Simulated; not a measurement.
# ZrSiRu (P-62m): lattice stability ahead of a resistivity run, part 2 of 4

The plan: relax ZrSiRu (P-62m), check its phonons, and, if the lattice is stable, compute its Eliashberg function and ρ(T).

DFT PBEsol, scalar-relativistic, plane waves, PAW; PAW set soft_1.

So far. Step 2 (Rough relaxation): The largest force is now 0.0097 eV/Å and the largest stress component 0.054 GPa. Step 3 (Relaxation): The largest force is now 0.0024 eV/Å and the largest stress component 0.040 GPa. The relaxed cell has a = 6.648, c = 3.665 Å (conventional setting).

## 4. Tight relaxation

Phonons are second derivatives about the minimum, so the remaining forces must be small: the thresholds are tightened.

The input, input.yaml:

```yaml
crystal:
  lattice:
    - [6.6479352892, 0.0, 0.0]
    - [-3.3239676446, 5.7572808432, 0.0]
    - [0.0, 0.0, 3.6652607739]
  atoms:
    - { symbol: Zr, position: [0.5855211495, 0.0, 0.5] }
    - { symbol: Zr, position: [0.4144788505, 0.4144788505, 0.5] }
    - { symbol: Zr, position: [0.0, 0.5855211495, 0.5] }
    - { symbol: Si, position: [0.0, 0.0, 0.5] }
    - { symbol: Si, position: [0.3333333333, 0.6666666667, 0.0] }
    - { symbol: Si, position: [0.6666666667, 0.3333333333, 0.0] }
    - { symbol: Ru, position: [0.2441499744, 0.0, 0.0] }
    - { symbol: Ru, position: [0.7558500256, 0.7558500256, 0.0] }
    - { symbol: Ru, position: [0.0, 0.2441499744, 0.0] }
kpoints:
  mp_grid: { grid: [5, 5, 8] }
hamiltonian:
  xc: pbesol
  pseudopotentials: { kind: paw, paw: { folder: soft_1 }, xc_functional: pbe }
scf:
  occupations: { method: methfessel_paxton, width: 0.2 }
output:
  forces: true
  stress: true
  eigenvalues: true
relax:
  adjacent_minimum: "off"
  f_tol: 0.001
  max_steps: 60
  cell: { stress_tol: 0.01 }
```

Run with:

```
> dft run input.yaml --threads 8 --pin off --max-ram 20480MiB --backend cpu --events-out ev --progress --plain --runs-dir out
```

Numbers of over 12 decimals in the logs are rounded to 6 here.

Output:

```text
[the first part of the log is left out]
  atom   4  Si    -0.00000000     0.00000000     0.00000000
  atom   5  Si    -0.00000000     0.00000000     0.00000000
  atom   6  Si    -0.00000000    -0.00000000     0.00000000
  atom   7  Ru     0.00018440    -0.00000000     0.00000000
  atom   8  Ru    -0.00009220    -0.00015969     0.00000000
  atom   9  Ru    -0.00009220     0.00015969     0.00000000
  max |Σ_I F_I| component: 2.10e-16 eV/Å
--- Stress (GPa, compression-positive) ---
       -0.000453       0.000000       0.000000
[...]
cell:  # Å, volume = 140.2581 Å³
    - [6.643869, 0.0, 0.0]
    - [-3.321934, 5.753759, 0.0]
    - [0.0, 0.0, 3.669064]
  atoms:
    - { symbol: Zr, position: [0.585198, 0, 0.5] }
    - { symbol: Zr, position: [0.414802, 0.414802, 0.5] }
    - { symbol: Zr, position: [0.0, 0.585198, 0.5] }
    - { symbol: Si, position: [0, 0, 0.5] }
    - { symbol: Si, position: [0.333333, 0.666667, 0.0] }
    - { symbol: Si, position: [0.666667, 0.333333, 0.0] }
    - { symbol: Ru, position: [0.244191, 0, 0.0] }
    - { symbol: Ru, position: [0.755809, 0.755809, 0.0] }
    - { symbol: Ru, position: [0.0, 0.244191, 0.0] }
[key lines of the parts left out:]
P = ⅓ Tr σ = -0.0026 GPa (-0.026 kbar)
```

Elapsed: 19 s, on 8 threads of Intel Xeon at 2.70GHz, shared host; peak memory 0.79 GiB.

Relaxation path:

```csv
step,energy less that of the first step (eV),largest force component (eV/Å),pressure (GPa),volume (Å³)
1,0.0000,0.0079,-0.05,140.28
2,-0.0001,0.0196,0.06,140.22
3,-0.0001,0.0020,0.01,140.25
4,-0.0001,0.0003,0.00,140.26
5,-0.0001,0.0003,0.00,140.26
```

The log counts 1 steps on a newly chosen plane-wave basis, not all of them marked here; energy and pressure can jump at such steps.

```csv
"conventional cell, symmetrised",before,after,change
a (Å),6.648,6.644,-0.1 %
b (Å),6.648,6.644,-0.1 %
c (Å),3.665,3.669,+0.1 %
volume (Å³/atom),15.59,15.58,-0.0 %
```

Numbers from this step:

* pressure: -0.002618 GPa
* volume per atom: 15.58 Å³/atom

The largest force is now 3.2e-4 eV/Å and the largest stress component 0.0069 GPa, small enough for phonons.

## 5. Phonons: q 1×1×2, k 3×3×4

Couplings are defined for a stable lattice alone, so phonons come first.

The input, input.yaml:

```yaml
crystal:
  lattice:
    - [6.6438686308, 0.0, 0.0]
    - [-3.3219343154, 5.7537590137, 0.0]
    - [0.0, 0.0, 3.6690638014]
  atoms:
    - { symbol: Zr, position: [0.5851980652, 0.0, 0.5] }
    - { symbol: Zr, position: [0.4148019348, 0.4148019348, 0.5] }
    - { symbol: Zr, position: [0.0, 0.5851980652, 0.5] }
    - { symbol: Si, position: [0.0, 0.0, 0.5] }
    - { symbol: Si, position: [0.3333333333, 0.6666666667, 0.0] }
    - { symbol: Si, position: [0.6666666667, 0.3333333333, 0.0] }
    - { symbol: Ru, position: [0.2441908921, 0.0, 0.0] }
    - { symbol: Ru, position: [0.7558091079, 0.7558091079, 0.0] }
    - { symbol: Ru, position: [0.0, 0.2441908921, 0.0] }
kpoints:
  mp_grid: { grid: [3, 3, 4] }
hamiltonian:
  xc: pbesol
  pseudopotentials: { kind: paw, paw: { folder: soft_1 }, xc_functional: pbe }
scf:
  occupations: { method: methfessel_paxton, width: 0.2 }
output:
  eigenvalues: true
phonons:
  method: dfpt
  qmesh: [1, 1, 2]
  temperatures: { t_max: 1000, t_step: 50 }
  qpath:
    path:
      - [[0.0, 0.0, 0.0], [0.5, 0.0, 0.0], [0.33333333, 0.33333333, 0.0], [0.0, 0.0, 0.0], [0.0, 0.0, 0.5], [0.5, 0.0, 0.5], [0.33333333, 0.33333333, 0.5], [0.0, 0.0, 0.5]]
      - [[0.5, 0.0, 0.5], [0.5, 0.0, 0.0]]
      - [[0.33333333, 0.33333333, 0.5], [0.33333333, 0.33333333, 0.0]]
    npoints: 10
```

Output:

```text
[...]
Crystal: 9 atoms, lattice volume = 140.258 Å³
Basis set: ecut = 420 eV, 2713 PW (Γ), exchange–correlation on 90×90×50 points (8 copies of the dense FFT grid, shifted against one another)
Bands: 58, of which v1, the nominal top of the filled ones, is band 48 counted from 1 (47 counted from 0)
Symmetry: 12 space group operations
k-points: 9 of 36 (time reversal used)
[...]
SCF iter   1: F=—  HF=-31731.355010 eV  |F-HF|=—  |Δ(HF+E_count)|=         —  Δρ=2.50e-1  dr2=2.09e2  ethr=3.10e-3  ⟨swp⟩=6.1  Hψ=1843  notcnv=0
[...]
SCF iter  12: F=-31709.098603 eV  HF=-31709.098603 eV  |F-HF|=1.09e-11  |Δ(HF+E_count)|=  1.46e-11  S|Δr|=    0.00e0  Δρ=3.04e-8  dr2=2.08e-12  ethr=1.00e-12  ⟨swp⟩=12.9  Hψ=2624  notcnv=0
SCF 1 converged in 12 iterations: F = -31709.098603 eV  dr2 = 2.08e-12
[...]
phonons: the bands overlap, so this run is a metal and interpolates without the dipole-dipole term. If the crystal is really an insulator or semiconductor, its LO-TO splitting is missing
NSCF: frozen V_eff on 9 k-points
[...]
DFPT response loops at q = (0, 0, 0) (fractional): preconditioner auto → Kerker (q_TF=auto, 2.561 Å⁻¹) (partly filled bands, converged f_vac=0.000); β = 1.00, the filter's whole step (`scf.mixing.beta` (0.50) is not read by the response loops under this deck's `scf.mixing.preconditioner`; to damp them name `kerker` or `kerker_dos`, under which they read `scf.mixing.beta`, and type it under 1.00, their step now; both keys bind the ground state too); Anderson in place of MSR1; while a model of the screening serves, it and β = 1 on shorter waves in the place of filter and β
[...]
SCF converged after 12 iterations
Stability not checked: this state was not tested for a lower state beside it, because cold or Methfessel-Paxton smearing, or corrected tetrahedra, fill the levels in a way that the test cannot read (fill_not_monotonic; see scf.lower_state_search)
Free energy (F): -31709.098603 eV
[...]
Internal energy: -31709.078502 eV  (E = F + TS)
E sigma→0 (E₀):  -31709.093578 eV
Entropy (-TS):   -0.020101 eV (-2.233 meV/atom)
Fermi energy:    16.915790 eV
[...]
--- Band table (eV; the first three rows and the last of 9) ---
  k-point 0: bands = [... 44 lower, 15.2564, 16.6373, 17.0514, 17.0514, 17.1399, 17.3878, 17.4027, 17.9911, ... 6 higher]
  k-point 1: bands = [... 44 lower, 15.8018, 15.8018, 16.3337, 17.5309, 17.6172, 17.6500, 17.6500, 17.9780, ... 6 higher]
  k-point 2: bands = [... 44 lower, 15.7071, 15.8098, 15.9645, 15.9645, 16.4429, 16.4429, 17.5140, 18.2831, ... 6 higher]
  k-point 8: bands = [... 44 lower, 15.0805, 15.6090, 15.6090, 15.9287, 16.2641, 16.2641, 17.4218, 18.8530, ... 6 higher]
--- Phonons (Γ-DFPT): 10 representative perturbations + reference (Σ response iterations 49) ---
  ASR residual: 2.109e-5 → 0.000e0 eV/Å²; symmetrization residual: 6.120e-6 eV/Å²
  ASR residual per site (eV/Å²): 8.95e-6 8.95e-6 8.95e-6 1.68e-6 1.76e-5 1.76e-5 2.11e-5 2.11e-5 2.11e-5
  Γ frequencies (cm⁻¹): 0.00 0.00 0.00 102.00 138.42 138.42 148.73 148.73 169.25 176.72 176.72 179.76 182.04 182.04 215.50 215.50 217.22 249.99 341.17 358.91 359.25 359.25 370.06 370.06 388.45 388.45 399.68
--- Phonons (arbitrary-q DFPT): 2 irreducible q on the 1×1×2 mesh ---
  q = [0.0000, 0.0000, 0.0000] (star 1, of the zone-centre solve; hermiticity 6.99e-7, symmetrization 1.27e-11): -0.00 -0.00 0.00 102.00 138.42 138.42 148.73 148.73 169.25 176.72 176.72 179.76 182.04 182.04 215.50 215.50 217.22 249.99 341.17 358.91 359.25 359.25 370.06 370.06 388.45 388.45 399.68
  q = [0.0000, 0.0000, -0.5000] (star 1, 10 solved perturbations in 138 linear systems a pass and spin channel, the states on 9 of 36 k-point pairs; hermiticity 1.24e-6, symmetrization 1.05e-11): 53.38 53.38 100.49 121.45 121.45 143.83 143.83 147.34 152.35 152.35 154.05 170.62 189.41 196.30 196.30 218.36 218.36 241.75 352.69 352.69 359.61 359.61 371.22 386.52 386.52 397.50 412.04
  sum rule: each row above includes the acoustic sum rule's correction from the zone centre's row sums; it moved no ω² by more than (0.41 cm⁻¹)²
  mesh force constants: q→R imaginary residual 0.00e0; ASR residual 2.109e-5 → 0.000e0 eV/Å²; symmetrization residual 1.243e-14 eV/Å²
  interpolated dispersion: 93 rows × 27 modes
  density of states and harmonic sums: on the 11×11×18 q-mesh, interpolated from the force constants of a 1×1×2 supercell (no non-analytic term)
  largest difference from the sums on the solved wave vectors: F 2.52e-1 eV, S 3.55e-4 and C_V 1.02e-4 eV/K
  zero-point energy: 0.380279 eV/cell   skipped modes (ω ≤ 0): 52, of them read as no rigid motion or as one in doubt: 49 (3.113e-1 modes/cell left out, lowest -62.88 cm⁻¹)   left out of the sums: 1.16e-2 of the cell's modes: C_V's classical limit lies that fraction below 3 k_B per atom; for a crystal, a wire or a layer, F and S can be off by more, and a phonons.interpolated_qmesh denser along its periods is the remedy for the sampling
```

Wall time 62 s (8 threads); peak memory 2.7 GiB; 6.3 min of CPU time.

Numbers from this step:

```
share of imaginary modes in the plain interpolation between solved wavevectors : 0.0108
highest frequency, solved or plainly interpolated                              : 412.6 cm⁻¹
```

Solved on the 1×1×2 mesh alone; all other wavevectors are interpolated, and an axis with one point has no dispersion of its own. The phonon branches at the labelled points (cm⁻¹):

```csv
point,branch 1,branch 2,branch 3,branch 4,branch 24,branch 25,branch 26,branch 27
Γ,0,0,0,102,370,388,388,400
halfway,46,47,71,103,373,386,387,400
M,68,81,82,107,380,381,386,400
halfway,69,81,84,112,380,381,385,400
K,70,84,84,113,382,382,382,400
halfway,52,53,79,104,374,386,386,400
Γ,0,0,0,102,370,388,388,400
halfway,76,76,84,117,374,380,380,406
A,53,53,100,121,386,386,398,412
halfway,-32,40,92,120,383,385,395,412
L,-64,19,88,118,382,384,390,413
halfway,-60,-25,86,122,383,384,389,413
H,-49,-49,84,127,384,386,386,413
halfway,-40,32,90,122,382,385,394,412
A,53,53,100,121,386,386,398,412
jump to L,-64,19,88,118,382,384,390,413
halfway,46,62,94,123,374,382,383,406
M,68,81,82,107,380,381,386,400
jump to H,-49,-49,84,127,384,386,386,413
halfway,61,61,75,125,373,383,383,406
K,70,84,84,113,382,382,382,400
```

The modes has structure finer than the step of the table below, so its rows give means over 10 cm⁻¹, whole bins alone (the curve runs from -71.8 to 435 cm⁻¹). Peaks (cm⁻¹: height): Ru 87.5: 0.0561, 148.1: 0.0683, 218.2: 0.160; Si 358.4: 0.189, 380.7: 0.180, 403.0: 0.0537; Zr 179.9: 0.112, 221.4: 0.0256, 383.9: 0.0284.

Phonopy on the run's constants, 11x11x15 mesh, Gaussian sigma 3.6 cm⁻¹. Table of modes by wavenumber; means over each step; values in 1/cm⁻¹/cell:

```csv
wavenumber (cm⁻¹),Ru,Si,Zr
-60,0.00303,6.4e-4,9.6e-4
-50,0.00506,0.00105,0.00161
-40,0.00379,7.6e-4,0.00114
-30,0.00314,6.1e-4,9.3e-4
-20,0.00320,6.3e-4,0.00101
-10,9.1e-4,1.8e-4,3.2e-4
0,0.00196,3.8e-4,6.3e-4
10,0.00140,2.6e-4,4.1e-4
20,0.00458,8.3e-4,0.00139
30,0.00671,0.00123,0.00224
40,0.0125,0.00238,0.00493
50,0.0196,0.00358,0.00810
60,0.0269,0.00454,0.0104
70,0.0267,0.00476,0.0119
80,0.0313,0.00428,0.0128
90,0.0427,0.00375,0.00992
100,0.00783,0.00121,0.00450
110,0.0111,0.00355,0.0167
120,0.0381,0.00904,0.0389
130,0.0362,0.0101,0.0448
140,0.0496,0.0116,0.0674
150,0.0651,0.00972,0.0770
160,0.0608,0.00835,0.0920
170,0.0596,0.00568,0.0946
180,0.0458,0.00445,0.108
190,0.0292,0.00396,0.102
200,0.0162,0.00214,0.0646
210,0.0450,0.00220,0.0134
220,0.132,0.00364,0.0221
230,0.0388,0.00163,0.00804
240,0.0261,0.00103,0.00240
250,0.0110,2.8e-4,4.4e-4
260,2.9e-4,2.8e-6,6.5e-6
270,0,0,0
280,0,0,0
290,0,0,0
300,0,0,0
310,0,0,0
320,0,0,0
330,0,9.2e-5,2.1e-6
340,6.9e-5,0.0101,3.7e-4
350,0.00291,0.0938,0.00439
360,0.00863,0.180,0.0118
370,0.00712,0.174,0.0189
380,0.00469,0.164,0.0251
390,0.00170,0.0759,0.0128
400,0.00385,0.0435,0.00114
410,0.00407,0.0438,4.1e-4
420,5.3e-4,0.00616,8.8e-5
```

No LO-TO term; unit eigenvectors of the mass-weighted matrix. Modes at Γ, with each element's share of the kinetic energy:

```csv
mode,frequency (cm⁻¹),symmetry,Zr %,Si %,Ru %
1,0.0,unnamed,41,13,46
2,0.0,unnamed,41,13,46
3,0.0,unnamed,41,13,46
4,102.0,A2'',41,14,45
5,138.4,E',79,19,2
6,138.4,E',79,19,2
7,148.7,E'',1,0,99
8,148.7,E'',1,0,99
9,169.2,A1',100,0,0
10,176.7,E'',99,0,1
11,176.7,E'',99,0,1
12,179.8,A2',2,0,98
13,182.0,E',50,1,49
14,182.0,E',50,1,49
15,215.5,E',2,6,92
16,215.5,E',2,6,92
17,217.2,A2',98,0,2
18,250.0,A1',0,0,100
19,341.2,A1'',0,100,0
20,358.9,unnamed,18,82,0
21,359.2,unnamed,0,95,5
22,359.2,unnamed,0,95,5
23,370.1,E',8,86,6
24,370.1,E',8,86,6
25,388.5,E',19,81,0
26,388.5,E',19,81,0
27,399.7,A2'',0,91,9
```

Displacements in mode 4 (102.0 cm⁻¹), the largest set to 1:
```
Zr1  0.00  0.00 -0.90
Zr2  0.00  0.00 -0.90
Zr3  0.00  0.00 -0.90
Si4  0.00  0.00  1.00
Si5  0.00  0.00 -0.95
Si6  0.00  0.00 -0.95
Ru7  0.00  0.00  0.90
Ru8  0.00  0.00  0.90
Ru9  0.00  0.00  0.90
```

Displacements in mode 17 (217.2 cm⁻¹), the largest set to 1:
```
Zr1  0.00  1.00  0.00
Zr2  0.87 -0.50  0.00
Zr3 -0.87 -0.50  0.00
Si4  0.00  0.00  0.00
Si5  0.00  0.00  0.00
Si6  0.00  0.00  0.00
Ru7  0.00 -0.15  0.00
Ru8 -0.13  0.07  0.00
Ru9  0.13  0.07  0.00
```

Among the solved wavevectors the lowest mode, translations apart, is 53.4 cm⁻¹, so these are real on this k mesh.

[end of part 2 of 4]

[Logs are printed without paths, hosts, clocks, repeated set-up lines and the standing remarks that a program may print on its own settings, such as how far it seeks lower states.]

[Hosts, paths, dates, database ids (printed as entryN), source tags and the programs' standing remarks are cut or masked in the printed files.]
